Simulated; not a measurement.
# From spin parameters to the magnetic ion

A 4d ion replaces Al in Al2O3, and the cell's charge is +0. A calculation (PBE+U, spin-orbit coupling in second variation) gives:

| Property | Result |
| --- | --- |
| S | 3/2 |
| g | 1.9664, 1.9686, 1.9691 |
| D | -3.05 cm⁻¹ (-91.6 GHz) |
| E | -0.156 cm⁻¹ (-4.69 GHz) |
| moment in its sphere | 1.57 μB |

**Question.** Which ion is it, and why?

The centre is Mo³⁺ on a Al site. The spin sits on Mo, with 6 O at 2.02 to 2.09 Å round it. The site and the cell's charge make the ion 3+. Ions of this row are low-spin as a rule, so S = 3/2 at that charge points to d3: Mo³⁺ d³. The shift is negative: in a shell less than half full the orbital moment opposes the spin.

Wall times in the study that this comes from, which may hold more runs than are used here, on shared hosts:

| program | run | level | formula | atoms | charge | k-mesh | cutoff | hardware | runs | wall time |
| --- | --- | --- | --- | --- | --- | --- | --- | --- | --- | --- |
| unnamed code | relaxation of atoms and fields at the nuclei | PBE+U, spin-polarised | Al7MoO12 | 20 | 0 | 2×2×2 | 420 eV | 8 threads of Arm Neoverse V2 | 1 | 7.8 s |
| unnamed code | SCF, magnetic anisotropy and fields at the nuclei | PBE+U, spin-polarised | Al7MoO12 | 20 | 0 | 3×3×2 to 4×4×3 | 350 eV to 1800 eV | 8 threads of Arm Neoverse V2 | 6 | 34 s to 1.9 min each |
| unnamed code | relaxation of atoms and fields at the nuclei | PBE+U, spin-polarised | Al3MoO6 | 10 | 0 | 3×3×3 | 420 eV | 8 threads of Arm Neoverse V2 | 1 | 5.2 s |
| unnamed code | SCF, magnetic anisotropy and fields at the nuclei | PBE+U, spin-polarised | Al3MoO6 | 10 | 0 | 4×4×4 | 420 eV | 8 threads of Arm Neoverse V2 | 1 | 18 s |
| unnamed code | SCF, magnetic anisotropy and fields at the nuclei | PBE, spin-polarised | Al7MoO12 | 20 | 0 | 3×3×2 | 420 eV | 8 threads of Arm Neoverse V2 | 1 | 36 s |
| unnamed code | SCF, magnetic anisotropy and fields at the nuclei | LDA, spin-polarised | Al7MoO12 | 20 | 0 | 3×3×2 | 420 eV | 8 threads of Arm Neoverse V2 | 1 | 18 s |
| unnamed code | SCF, magnetic anisotropy and fields at the nuclei (altered settings) | PBE+U, spin-polarised | Al7MoO12 | 20 | -1 to 0 | 3×3×2 | 420 eV | 8 threads of Arm Neoverse V2 | 4 | 35 to 51 s each |
| unnamed code | SCF, magnetic anisotropy and fields at the nuclei | PBEsol+U, spin-polarised | Al7MoO12 | 20 | 0 | 3×3×2 | 420 eV | 8 threads of Arm Neoverse V2 | 1 | 36 s |
| unnamed code | SCF and fields at the nuclei | HSE06, spin-polarised | Al7MoO12 | 20 | 0 | 2×2×2 | 420 eV | 8 threads of Arm Neoverse V2 | 1 | 29 s |

[Hosts, paths, dates, database ids (printed as entryN), source tags and the programs' standing remarks are cut or masked in the printed files.]
